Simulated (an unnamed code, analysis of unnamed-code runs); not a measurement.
# Charge state 0 of Be_B in BP (F-43m)

Aim: the structure, spin and electronic states of Be_B in BP (F-43m) with charge 0. The model is a cell of 64 host atoms with 1 B taken out and 1 Be put in.

Program: the unnamed code. Level of theory: plane-wave PAW DFT, r2SCAN; relaxation and single points of a defect supercell. Results are calculated unless marked as measured.

## Step 1: The starting structure

The cell holds 64 atoms: 31 B, 32 P and 1 Be. Cell: a = 9.073 Å, b = 9.073 Å, c = 9.073 Å, α = 90.0°, β = 90.0°, γ = 90.0°. It derives from BP (space group F-43m). Nearest the centre at fractional (0.500, 0.500, 0.500): Be57 at 0.00 Å, P8 at 1.96 Å, P46 at 1.96 Å, P31 at 1.96 Å, P53 at 1.96 Å, B58 at 3.21 Å, B60 at 3.21 Å, B59 at 3.21 Å.

The host's dielectric constants go in as inputs: 9.30 for the electrons alone, 9.45 with the ions, computed on the host (DFPT, PBEsol, on the LDA cell), and a cell off the functional's own equilibrium shifts the ionic part.

The cell's shortest repeat is 9.1 Å.

Spin is on, and the cell's moment is fixed at 1 μB.

## Step 2: Relaxing the atoms, r2SCAN

Random displacements of about 0.05 Å break the site symmetry at the start, so that the relaxation can reach a distorted minimum if there is one. Forces are taken at the zone centre alone. The electron count is odd, so at least one spin is unpaired; this run locks the moment at 1 μB.

Input file q0_M1.relax_smeared/input.yaml:

```yaml
crystal:
  lattice:
    - [9.07280782, 0.0, 0.0]
    - [0.0, 0.0, -9.07280782]
    - [0.0, 9.07280782, 0.0]
  atoms:
    - { symbol: B, position: [0.0, 0.0, 0.0] }
    - { symbol: B, position: [0.0, 0.25, 0.25] }
    - { symbol: B, position: [0.25, 0.0, 0.25] }
    - { symbol: B, position: [0.25, 0.25, 0.0] }
    - { symbol: P, position: [0.125, 0.125, 0.375] }
    - { symbol: P, position: [0.125, 0.375, 0.125] }
    - { symbol: P, position: [0.375, 0.125, 0.125] }
    - { symbol: P, position: [0.375, 0.375, 0.375] }
    - { symbol: B, position: [0.0, 0.0, 0.5] }
    - { symbol: B, position: [0.0, 0.25, 0.75] }
    - { symbol: B, position: [0.25, 0.0, 0.75] }
    - { symbol: B, position: [0.25, 0.25, 0.5] }
    - { symbol: P, position: [0.125, 0.125, 0.875] }
    - { symbol: P, position: [0.125, 0.375, 0.625] }
    - { symbol: P, position: [0.375, 0.125, 0.625] }
    - { symbol: P, position: [0.375, 0.375, 0.875] }
    - { symbol: B, position: [0.0, 0.5, 0.0] }
    - { symbol: B, position: [0.0, 0.75, 0.25] }
    - { symbol: B, position: [0.25, 0.5, 0.25] }
    - { symbol: B, position: [0.25, 0.75, 0.0] }
    - { symbol: P, position: [0.125, 0.625, 0.375] }
    - { symbol: P, position: [0.125, 0.875, 0.125] }
    - { symbol: P, position: [0.375, 0.625, 0.125] }
    - { symbol: P, position: [0.375, 0.875, 0.375] }
    - { symbol: B, position: [0.0, 0.5, 0.5] }
    - { symbol: B, position: [0.0, 0.75, 0.75] }
    - { symbol: B, position: [0.25, 0.5, 0.75] }
    - { symbol: B, position: [0.25, 0.75, 0.5] }
    - { symbol: P, position: [0.125, 0.625, 0.875] }
    - { symbol: P, position: [0.125, 0.875, 0.625] }
    - { symbol: P, position: [0.375, 0.625, 0.625] }
    - { symbol: P, position: [0.375, 0.875, 0.875] }
    - { symbol: B, position: [0.5, 0.0, 0.0] }
    - { symbol: B, position: [0.5, 0.25, 0.25] }
    - { symbol: B, position: [0.75, 0.0, 0.25] }
    - { symbol: B, position: [0.75, 0.25, 0.0] }
    - { symbol: P, position: [0.625, 0.125, 0.375] }
    - { symbol: P, position: [0.625, 0.375, 0.125] }
    - { symbol: P, position: [0.875, 0.125, 0.125] }
    - { symbol: P, position: [0.875, 0.375, 0.375] }
    - { symbol: B, position: [0.5, 0.0, 0.5] }
    - { symbol: B, position: [0.5, 0.25, 0.75] }
    - { symbol: B, position: [0.75, 0.0, 0.75] }
    - { symbol: B, position: [0.75, 0.25, 0.5] }
    - { symbol: P, position: [0.625, 0.125, 0.875] }
    - { symbol: P, position: [0.625, 0.375, 0.625] }
    - { symbol: P, position: [0.875, 0.125, 0.625] }
    - { symbol: P, position: [0.875, 0.375, 0.875] }
    - { symbol: B, position: [0.5, 0.5, 0.0] }
    - { symbol: B, position: [0.5, 0.75, 0.25] }
    - { symbol: B, position: [0.75, 0.5, 0.25] }
    - { symbol: B, position: [0.75, 0.75, 0.0] }
    - { symbol: P, position: [0.625, 0.625, 0.375] }
    - { symbol: P, position: [0.625, 0.875, 0.125] }
    - { symbol: P, position: [0.875, 0.625, 0.125] }
    - { symbol: P, position: [0.875, 0.875, 0.375] }
    - { symbol: Be, position: [0.5, 0.5, 0.5] }
    - { symbol: B, position: [0.5, 0.75, 0.75] }
    - { symbol: B, position: [0.75, 0.5, 0.75] }
    - { symbol: B, position: [0.75, 0.75, 0.5] }
    - { symbol: P, position: [0.625, 0.625, 0.875] }
    - { symbol: P, position: [0.625, 0.875, 0.625] }
    - { symbol: P, position: [0.875, 0.625, 0.625] }
    - { symbol: P, position: [0.875, 0.875, 0.875] }
  host:
    repeats: [2, 2, 2]
    atoms:
      - { symbol: B, position: [0.0, 0.0, 0.0] }
      - { symbol: B, position: [0.0, 0.5, 0.5] }
      # ... 6 more atoms of the perfect host
basis:
  ecutwfc: 500
  xc_grid: 2
hamiltonian:
  xc: r2scan
kpoints:
  mp_grid: { grid: [1, 1, 1] }
magnetization:
  spin_polarized: true
  initial_magnetization: 1
  spin_locking: { lock_magnetization: hard }
scf:
  occupations: { method: fermi_dirac, width: 0.01 }
  max_iter: 80
output:
  forces: true
  charged_corrections:
    epsilon: 9.3
    static_epsilon: 9.45
    defect_position: [0.5, 0.5, 0.5]
relax:
  f_tol: 0.01
  max_steps: 80
  random_displacement: { amplitude: 0.05, seed: 5042 }
checkpoint:
  write: "../q0_M1.relax_smeared.run"
  compress: false
  write_wavefunctions: true
  write_every: 100000
```

On the command line:

```bash
$ dft run input.yaml --threads 4 --pin off --max-ram 7536MiB --backend cpu --events-out ev --progress --plain --runs-dir out
```

Numbers of over 12 decimals in the logs are rounded to 6 here.

The program printed:

```text
[... repeated set-up lines and file paths are left out, and long positions are rounded to six places ...]
Warning: This run holds its total moment fixed (magnetization.spin_locking.lock_magnetization: hard) and mixes its density by anderson or broyden (scf.mixing.algorithm, typed or taken by auto). [...]
Engine: dft, aarch64-unknown-linux-gnu
Pseudopotentials: kind: paw
Pseudopotential: B, paw, valence charge 3, recommended cutoff 500 eV (meta_gga), B.paw
Pseudopotential: P, paw, valence charge 5, recommended cutoff 500 eV (meta_gga), P.paw
Pseudopotential: Be, paw, valence charge 2, recommended cutoff 500 eV (meta_gga), Be.paw
Functional definition: r2SCAN
  parameter k0 = 0.174
  parameter k1 = 0.065
  parameter a1 = 4.9479
  exchange = r2scan_x(k0 = k0, k1 = k1, a1 = a1)
  correlation = r2scan_c
Crystal: 64 atoms, lattice volume = 746.836 Å³
Basis set: ecut = 500 eV, 18949 PW (Γ), exchange–correlation on 144×144×144 points (8 copies of the dense FFT grid, shifted against one another)
Bands: 192, of which v1, the nominal top of the filled ones, is band 128 counted from 1 (127 counted from 0)
Symmetry: 1 space group operations
k-points: 1
Non-local potential: B, projectors of the file, l = 0: 2, l = 1: 2, l = 2: 1
Non-local potential: P, projectors of the file, l = 0: 2, l = 1: 2, l = 2: 2
Non-local potential: Be, projectors of the file, l = 0: 2, l = 1: 2, l = 2: 1
PAW form: soft (Blöchl's): semilocal exchange-correlation on the pseudo side does not see the compensation charge
PAW frozen core: B, regenerated for the run's functional (the file was generated under x = pbe(κ = 0.804, μ = 0.219515), c = pbe(β = 0.066725))
PAW frozen core: P, regenerated for the run's functional (the file was generated under x = pbe(κ = 0.804, μ = 0.219515), c = pbe(β = 0.066725))
PAW frozen core: Be, regenerated for the run's functional (the file was generated under x = pbe(κ = 0.804, μ = 0.219515), c = pbe(β = 0.066725))
PAW one-centre angular grid: B, 302 points (default); XC on 160 Gauss nodes
PAW one-centre angular grid: P, 302 points (default); XC on 160 Gauss nodes
PAW one-centre angular grid: Be, 302 points (default); XC on 255 of its mesh's 2635 points in the sphere
Initial density: superposition of atomic densities (chi_scale 0.1, normalization cell, long waves kept (reshape's long-wave potential 0.07 eV rms))
Starting moments: Σ|m| = 1 μB on 64 of 64 sites
Initial wavefunctions: pseudopotential atomic-orbital guess
Functional: x = r2scan, c = r2scan; τ floored in thin density (d = 2e-4 eV/Å³)
SCF iter   1: F=—  HF=-29274.047035 eV  |F-HF|=—  |Δ(HF+E_count)|=         —  Δρ=4.44e-2 (↑4.44e-2 ↓4.35e-2)  dr2=6.23e1  dr2_τ=1.68e0  dr2_m=4.64e-3  M=1.000 μB ∫|m|=1.003 μB  β_m=1.20  ethr=3.10e-3  ⟨swp⟩=8.0  Hψ=1984  notcnv=0  defer=50
preconditioner: auto → Kerker (q_TF=auto, 2.281 Å⁻¹)  [metal: Δε(μ)=0.020 eV  Ē_g=11.591 eV  σ=0.010 eV  W_gap=0.46  n_scr=146 (ndim 8)  ℏωp=21.7 eV  f_vac=0.000  D(μ)=39.84/eV (n_scr^D=388)]
spin=Collinear: Kerker preconditioning applied to the charge; magnetization (m = ρ↑ − ρ↓) channel mixes plain (no charge-response kernel on spin).
SCF iter   2: F=—  HF=-29266.237644 eV  |F-HF|=—  |Δ(HF+E_count)|=    7.81e0  Δρ=3.22e-2 (↑3.22e-2 ↓3.21e-2)  dr2=3.33e1  dr2_τ=5.09e-2  dr2_m=7.33e-4  M=1.000 μB ∫|m|=1.130 μB  β_m=1.20  ethr=3.10e-3  ⟨swp⟩=2.0  Hψ=619  notcnv=0  defer=118  κ⁻¹=1.0e0(r=1)
SCF iter   3: F=—  HF=-29260.797769 eV  |F-HF|=—  |Δ(HF+E_count)|=    5.44e0  Δρ=1.04e-2 (↑1.03e-2 ↓1.04e-2)  dr2=3.67e0  dr2_τ=1.16e-2  dr2_m=1.31e-3  M=1.000 μB ∫|m|=1.316 μB  β_m=1.20  ethr=3.10e-3  ⟨swp⟩=4.0  Hψ=542  notcnv=0  defer=118  κ⁻¹=5.7e-2(r=2)
SCF iter   4: F=—  HF=-29260.644683 eV  |F-HF|=—  |Δ(HF+E_count)|=   1.53e-1  Δρ=5.21e-3 (↑5.19e-3 ↓5.21e-3)  dr2=9.35e-1  dr2_τ=3.36e-3  dr2_m=3.76e-4  M=1.000 μB ∫|m|=1.227 μB  β_m=1.20  ethr=1.44e-3  ⟨swp⟩=2.5  Hψ=536  notcnv=0  defer=118  κ⁻¹=8.2e-3(r=3)
SCF iter   5: F=—  HF=-29260.615666 eV  |F-HF|=—  |Δ(HF+E_count)|=   2.90e-2  Δρ=1.71e-3 (↑1.41e-3 ↓1.71e-3)  dr2=6.89e-2  dr2_τ=8.22e-4  dr2_m=6.09e-4  M=1.000 μB ∫|m|=1.151 μB  β_m=1.20  ethr=3.67e-4  ⟨swp⟩=3.5  Hψ=491  notcnv=0  defer=118  κ⁻¹=2.7e-4(r=4)
SCF iter   6: F=—  HF=-29260.625967 eV  |F-HF|=—  |Δ(HF+E_count)|=   1.03e-2  Δρ=9.64e-4 (↑9.64e-4 ↓9.07e-4)  dr2=1.86e-2  dr2_τ=2.30e-4  dr2_m=1.15e-4  M=1.000 μB ∫|m|=1.197 μB  β_m=1.20  ethr=2.70e-5  ⟨swp⟩=4.5  Hψ=494  notcnv=0  defer=118  κ⁻¹=1.0e-4(r=5)
SCF iter   7: F=—  HF=-29260.630106 eV  |F-HF|=—  |Δ(HF+E_count)|=   4.14e-3  Δρ=4.54e-4 (↑4.54e-4 ↓3.72e-4)  dr2=2.88e-3  dr2_τ=5.79e-5  dr2_m=9.96e-5  M=1.000 μB ∫|m|=1.184 μB  β_m=1.20  ethr=7.28e-6  ⟨swp⟩=4.0  Hψ=451  notcnv=0  defer=118  κ⁻¹=5.8e-5(r=6)
SCF iter   8: F=—  HF=-29260.631492 eV  |F-HF|=—  |Δ(HF+E_count)|=   1.39e-3  Δρ=2.82e-4 (↑2.08e-4 ↓2.82e-4)  dr2=1.04e-3  dr2_τ=1.60e-5  dr2_m=9.50e-5  M=1.000 μB ∫|m|=1.155 μB  β_m=1.20  ethr=1.13e-6  ⟨swp⟩=2.0  Hψ=496  notcnv=0  defer=118  κ⁻¹=1.3e-5(r=7)
SCF iter   9: F=—  HF=-29260.632553 eV  |F-HF|=—  |Δ(HF+E_count)|=   1.06e-3  Δρ=2.50e-4 (↑1.70e-4 ↓2.50e-4)  dr2=8.97e-4  dr2_τ=9.98e-6  dr2_m=4.91e-5  M=1.000 μB ∫|m|=1.159 μB  β_m=1.20  ethr=4.07e-7  ⟨swp⟩=2.0  Hψ=613  notcnv=0  defer=118  κ⁻¹=2.2e-6(r=8)
SCF iter  10: F=—  HF=-29260.632698 eV  |F-HF|=—  |Δ(HF+E_count)|=   1.45e-4  Δρ=1.51e-4 (↑1.35e-4 ↓1.51e-4)  dr2=3.64e-4  dr2_τ=5.81e-6  dr2_m=9.71e-6  M=1.000 μB ∫|m|=1.166 μB  β_m=1.20  ethr=3.52e-7  ⟨swp⟩=2.0  Hψ=517  notcnv=0  defer=118  κ⁻¹=1.8e-6(r=8)
SCF iter  11: F=—  HF=-29260.632776 eV  |F-HF|=—  |Δ(HF+E_count)|=   7.81e-5  Δρ=8.46e-5 (↑5.69e-5 ↓8.46e-5)  dr2=8.03e-5  dr2_τ=1.35e-6  dr2_m=1.08e-5  M=1.000 μB ∫|m|=1.164 μB  β_m=1.20  ethr=1.43e-7  ⟨swp⟩=2.5  Hψ=526  notcnv=0  defer=118  κ⁻¹=5.9e-6(r=8)
SCF iter  12: F=—  HF=-29260.632817 eV  |F-HF|=—  |Δ(HF+E_count)|=   4.08e-5  Δρ=4.91e-5 (↑3.80e-5 ↓4.91e-5)  dr2=3.49e-5  dr2_τ=3.22e-7  dr2_m=2.81e-6  M=1.000 μB ∫|m|=1.161 μB  β_m=1.20  ethr=3.15e-8  ⟨swp⟩=2.0  Hψ=597  notcnv=0  defer=118  κ⁻¹=8.5e-6(r=8)
SCF iter  13: F=—  HF=-29260.632831 eV  |F-HF|=—  |Δ(HF+E_count)|=   1.45e-5  Δρ=1.39e-5 (↑1.39e-5 ↓1.35e-5)  dr2=2.78e-6  dr2_τ=3.99e-8  dr2_m=4.13e-7  M=1.000 μB ∫|m|=1.161 μB  β_m=1.20  ethr=1.37e-8  ⟨swp⟩=2.5  Hψ=527  notcnv=0  defer=118  κ⁻¹=6.7e-5(r=8)
SCF iter  14: F=—  HF=-29260.632833 eV  |F-HF|=—  |Δ(HF+E_count)|=   1.87e-6  Δρ=1.01e-5 (↑6.13e-6 ↓1.01e-5)  dr2=1.24e-6  dr2_τ=1.41e-8  dr2_m=1.71e-7  M=1.000 μB ∫|m|=1.161 μB  β_m=1.20  ethr=9.80e-10  ⟨swp⟩=4.0  Hψ=1026  notcnv=0  κ⁻¹=3.4e-5(r=8)
[...]
relax step   4: F+E_penalty+E_count = -29262.67420233 eV  Δ(F+E_penalty+E_count) = -1.996e-1 eV  max|allowed force component| = 2.551e-1 eV/Å  Δτ_max = 0.1789 Å  (10 SCF iters, dr2 threshold 1.00e-4 eV, accepted)
relax step   5: F+E_penalty+E_count = -29262.70868162 eV  Δ(F+E_penalty+E_count) = -3.448e-2 eV  max|allowed force component| = 5.010e-2 eV/Å  Δτ_max = 0.0174 Å  (7 SCF iters, dr2 threshold 4.07e-6 eV, accepted)
relax step   6: F+E_penalty+E_count = -29262.70964952 eV  Δ(F+E_penalty+E_count) = -9.679e-4 eV  max|allowed force component| = 1.496e-2 eV/Å  Δτ_max = 0.0034 Å  (7 SCF iters, dr2 threshold 1.57e-7 eV, accepted)
SCF iter   1: F=—  HF=-29262.709148 eV  |F-HF|=—  |Δ(HF+E_count)|=         —  Δρ=4.02e-5 (↑3.71e-5 ↓4.02e-5)  dr2=3.57e-5  dr2_τ=3.66e-6  dr2_m=2.98e-7  M=1.000 μB ∫|m|=1.184 μB  β_m=1.20  ethr=1.57e-7  ⟨swp⟩=5.0  Hψ=901  notcnv=0  defer=116
SCF iter   2: F=—  HF=-29262.709731 eV  |F-HF|=—  |Δ(HF+E_count)|=   5.83e-4  Δρ=2.87e-5 (↑2.78e-5 ↓2.87e-5)  dr2=1.76e-5  dr2_τ=4.34e-8  dr2_m=2.39e-8  M=1.000 μB ∫|m|=1.184 μB  β_m=1.20  ethr=1.40e-8  ⟨swp⟩=3.0  Hψ=638  notcnv=0  defer=116  κ⁻¹=1.0e0(r=1)
SCF iter   3: F=—  HF=-29262.709730 eV  |F-HF|=—  |Δ(HF+E_count)|=   1.23e-6  Δρ=1.38e-5 (↑1.38e-5 ↓1.32e-5)  dr2=3.62e-6  dr2_τ=1.03e-8  dr2_m=5.47e-9  M=1.000 μB ∫|m|=1.184 μB  β_m=1.20  ethr=6.92e-9  ⟨swp⟩=2.0  Hψ=354  notcnv=0  defer=116  κ⁻¹=1.8e-1(r=2)
SCF iter   4: F=—  HF=-29262.709730 eV  |F-HF|=—  |Δ(HF+E_count)|=   9.36e-8  Δρ=3.98e-6 (↑3.98e-6 ↓3.64e-6)  dr2=4.53e-7  dr2_τ=9.47e-10  dr2_m=4.49e-9  M=1.000 μB ∫|m|=1.184 μB  β_m=1.20  ethr=1.42e-9  ⟨swp⟩=2.0  Hψ=438  notcnv=0  defer=116  κ⁻¹=9.7e-3(r=3)
SCF iter   5: F=—  HF=-29262.709730 eV  |F-HF|=—  |Δ(HF+E_count)|=   5.11e-8  Δρ=1.74e-6 (↑1.74e-6 ↓1.68e-6)  dr2=5.49e-8  dr2_τ=1.91e-10  dr2_m=1.11e-9  M=1.000 μB ∫|m|=1.184 μB  β_m=1.20  ethr=3.92e-11  ⟨swp⟩=3.0  Hψ=1207  notcnv=0  κ⁻¹=1.2e-3(r=4)
SCF iter   6: F=-29262.709730 eV  HF=-29262.709730 eV  |F-HF|=6.91e-11  |Δ(HF+E_count)|=   2.59e-8  Δρ=7.16e-7 (↑7.16e-7 ↓6.86e-7)  dr2=1.21e-8  dr2_τ=9.14e-11  dr2_m=7.73e-11  M=1.000 μB ∫|m|=1.184 μB  ethr=2.15e-11  ⟨swp⟩=3.5  Hψ=873  notcnv=0
SCF 7 converged in 6 iterations: F = -29262.709730 eV  dr2 = 1.21e-8
relax step   7: F+E_penalty+E_count = -29262.70973037 eV  Δ(F+E_penalty+E_count) = -8.085e-5 eV  max|allowed force component| = 5.103e-3 eV/Å  Δτ_max = 0.0016 Å  (6 SCF iters, accepted)
NSCF: frozen V_eff on 1 k-points
the band table was solved once a step of the walk had ended and its energy, with any forces and stress, was formed, with the checks that follow a solve (2140 applications of the Hamiltonian). They found nothing against the state; [...]
iter 1 solved again at ethr=4.77e-12 eV; its pass at ethr=3.10e-3 eV (dr2=1.22e-8 eV) is discarded
SCF iter   1: F=—  HF=-29262.709730 eV  |F-HF|=—  |Δ(HF+E_count)|=         —  Δρ=7.17e-7 (↑7.17e-7 ↓6.86e-7)  dr2=1.21e-8  dr2_τ=9.16e-11  dr2_m=7.80e-11  M=1.000 μB ∫|m|=1.184 μB  β_m=1.20  ethr=4.77e-12  ⟨swp⟩=1.0  Hψ=1068  notcnv=0
SCF iter   2: F=-29262.709730 eV  HF=-29262.709730 eV  |F-HF|=4.77e-10  |Δ(HF+E_count)|=  8.11e-10  Δρ=5.17e-7 (↑5.17e-7 ↓5.13e-7)  dr2=6.47e-9  dr2_τ=3.12e-11  dr2_m=4.80e-12  M=1.000 μB ∫|m|=1.184 μB  ethr=4.76e-12  ⟨swp⟩=2.0  Hψ=647  notcnv=0
SCF 8 converged in 2 iterations: F = -29262.709730 eV  dr2 = 6.47e-9
NSCF: frozen V_eff on 1 k-points
the band table was solved once a step of the walk had ended and its energy, with any forces and stress, was formed, with the checks that follow a solve (1490 applications of the Hamiltonian). They found nothing against the state; [...]
SCF converged after 2 iterations
Stability not checked: this state was not tested for a lower state beside it, because the mixer in use, unlike msr1, does not test its closes by its own steps (another_mixer; see scf.mixing.algorithm and scf.lower_state_search)
Magnetization: 1.0000 μB (128.0000 up, 127.0000 down)
Absolute magnetization: 1.1854 μB (∫|ρ↑−ρ↓|, with the PAW one-centre terms)
Spin contamination: 0.0011 ħ² per cell (⟨S²⟩ above its minimum at these occupations)
Per-site moments (μB) at R_I (Å): [(0.010451, 0.809578), (0.010066, 0.808459), (0.011112, 0.808201), [... 61 left out ...]
Free energy (F): -29262.709730 eV
Harris-Foulkes:  -29262.709730 eV  (|F-HF|=4.77e-10)
Internal energy: -29262.709728 eV  (E = F + TS)
E sigma→0 (E₀):  -29262.709729 eV
Entropy (-TS):   -0.000002 eV (-0.000 meV/atom)
Fermi energy:    9.494866 (↑ 10.077154, ↓ 9.447782) eV
--- Per-component energies (eV) ---
  E_band       = 623.702212
  E_kinetic    = 3891.051335
  E_local      = -2165.416242  (includes V_loc(G=0)·N_el)
  E_nonlocal   = 1406.458567
  E_hartree    = 560.974380
  E_xc         = -2907.884638
  E_vxc        = -3447.821573  (∫ρ·V_xc dr)
  E_paw        = -20968.864596  (= ΣΔE_a)
  E_vpaw       = -339.433512  (= ΣTr[D̂ρ^β])
  E_aug_tail   = -0.000032  (compensation charges beyond the density's cutoff)
  E_vtau       = 156.914959  (kinetic-family band-sum trace: ∫τ·v_τ [+ j·A + Jᵃ·Aᵃ] dr)
  E_ewald      = -9075.537823
  E_core_change = -3.490680  (= ΣΔE_core)
  E_smearing   = -0.000002  (= −TS)
  E_closure    = 0.000000  (closes the sum)
  Σ components = -29262.709730   (vs F -29262.709730, Δ=0.00e0)
--- Forces (eV/Å), atoms counted from 1 ---
  atom   1  B      0.00097459     0.00135133     0.00034878
  atom   2  B      0.00017075     0.00122699     0.00044014
  [... 5 atoms left out ...]
  atom   8  P     -0.00310892    -0.00397649    -0.00060215
  [... 3 atoms left out ...]
  atom  12  B     -0.00053248     0.00124906     0.00109331
  [... 6 atoms left out ...]
  atom  19  B      0.00100310     0.00188933    -0.00015917
  [... 7 atoms left out ...]
  atom  27  B      0.00009050     0.00178413     0.00093883
  [... 3 atoms left out ...]
  atom  31  P     -0.00193577    -0.00514468    -0.00173659
  [... 10 atoms left out ...]
  atom  42  B     -0.00103790     0.00178550     0.00045196
  [... 1 atom left out ...]
  atom  44  B      0.00129107     0.00388160     0.00144351
  [... 1 atom left out ...]
  atom  46  P      0.00144838    -0.00372541    -0.00076118
  [... 6 atoms left out ...]
  atom  53  P      0.00121183    -0.00290841    -0.00256188
  [... 3 atoms left out ...]
  atom  57  Be     0.00061263     0.00289504     0.00154100
  [... 7 atoms left out ...]
  max |Σ_I F_I| component: 2.23e-3 eV/Å
--- Band table (eV) ---
  k-point 0 ↑: bands = ["-7.0458", "-5.5520", "-5.5518", "-5.5152", [... 184 left out ...] "16.1076", "16.1867", "16.1872", "16.3912"]
  k-point 0 ↓: bands = ["-7.0297", "-5.5348", "-5.5346", "-5.4935", [... 184 left out ...] "16.1406", "16.2011", "16.2016", "16.4121"]
--- Relaxed structure (7 steps of the walk, 7 accepted, 0 SCFs on fresh bases) ---
  F+E_penalty+E_count = -29262.70973037 eV   max|allowed force component| = 5.103e-3 eV/Å
  atoms:
    - { symbol: B, position: [-0.000137, 0.000478, -0.000711] }
    - { symbol: B, position: [-0.000282, 0.250492, 0.249394] }
    [... 5 atoms left out ...]
    - { symbol: P, position: [0.370897, 0.369040, 0.370326] }
    [... 3 atoms left out ...]
    - { symbol: B, position: [0.247853, 0.248635, 0.497925] }
    [... 6 atoms left out ...]
    - { symbol: B, position: [0.248188, 0.499561, 0.247605] }
    [... 7 atoms left out ...]
    - { symbol: B, position: [0.247837, 0.501846, 0.751148] }
    [... 3 atoms left out ...]
    - { symbol: P, position: [0.370880, 0.629467, 0.630783] }
    [... 10 atoms left out ...]
    - { symbol: B, position: [0.500573, 0.249306, 0.750469] }
    [... 1 atom left out ...]
    - { symbol: B, position: [0.751012, 0.249324, 0.499981] }
    [... 1 atom left out ...]
    - { symbol: P, position: [0.631022, 0.369297, 0.630497] }
    [... 6 atoms left out ...]
    - { symbol: P, position: [0.631300, 0.629463, 0.370310] }
    [... 3 atoms left out ...]
    - { symbol: Be, position: [0.498842, 0.501522, 0.498271] }
    [... 7 atoms left out ...]
```

Wall time 1.8 min (4 threads of Arm Neoverse V2, shared host); peak memory 1.6 GiB.

The steps of the relaxation:

| step | energy less that of the first step (eV) | largest force component (eV/Å) |
| --- | --- | --- |
| 1 | 0.0000 | 1.9799 |
| 2 | -1.5943 | 0.8542 |
| 3 | -1.8418 | 1.5519 |
| 4 | -2.0414 | 0.2551 |
| 5 | -2.0758 | 0.0501 |
| 6 | -2.0768 | 0.0150 |
| 7 | -2.0769 | 0.0051 |

The atoms that moved most (Å, from the sites as typed, ahead of the random displacement, the mean shift of all atoms taken out):

| atom | dx | dy | dz | length |
| --- | --- | --- | --- | --- |
| P46 | 0.053 | 0.053 | 0.053 | 0.092 |
| P31 | -0.039 | 0.056 | -0.039 | 0.079 |
| P53 | 0.056 | -0.039 | -0.039 | 0.078 |
| P8 | -0.039 | -0.039 | 0.056 | 0.078 |
| B58 | -0.015 | 0.014 | -0.021 | 0.030 |
| B34 | -0.015 | -0.021 | 0.014 | 0.030 |
| B51 | 0.014 | -0.021 | -0.015 | 0.030 |
| B60 | 0.014 | -0.015 | -0.021 | 0.030 |

The largest force component ends at 0.0051 eV/Å, within the tolerance of 0.01 eV/Å. The energy fell by 2.08 eV, counted from the randomly displaced start.

Neighbours of Be57 at the end:

| atom | distance (Å) |
| --- | --- |
| P53 | 2.035 |
| P8 | 2.035 |
| P31 | 2.035 |
| P46 | 2.078 |
| B28 | 3.216 |
| B19 | 3.216 |
| B50 | 3.216 |
| B60 | 3.232 |
| B12 | 3.233 |
| B58 | 3.233 |
| B27 | 3.233 |
| B51 | 3.233 |
| B34 | 3.233 |
| B59 | 3.236 |
| B44 | 3.236 |
| B42 | 3.236 |

[end of part 1 of 2]

[Logs are printed without paths, hosts, clocks, repeated set-up lines and the standing remarks that a program may print on its own settings, such as how far it seeks lower states.]

[Hosts, paths, dates, database ids (printed as entryN), source tags and the programs' standing remarks are cut or masked in the printed files.]

[A defect's name tells the site on which it was built; relaxed atoms can leave that site.]

[For some hosts the program warned that the k-mesh of the response run may be too coarse for force constants and the static dielectric constant; such warnings are not shown here.]
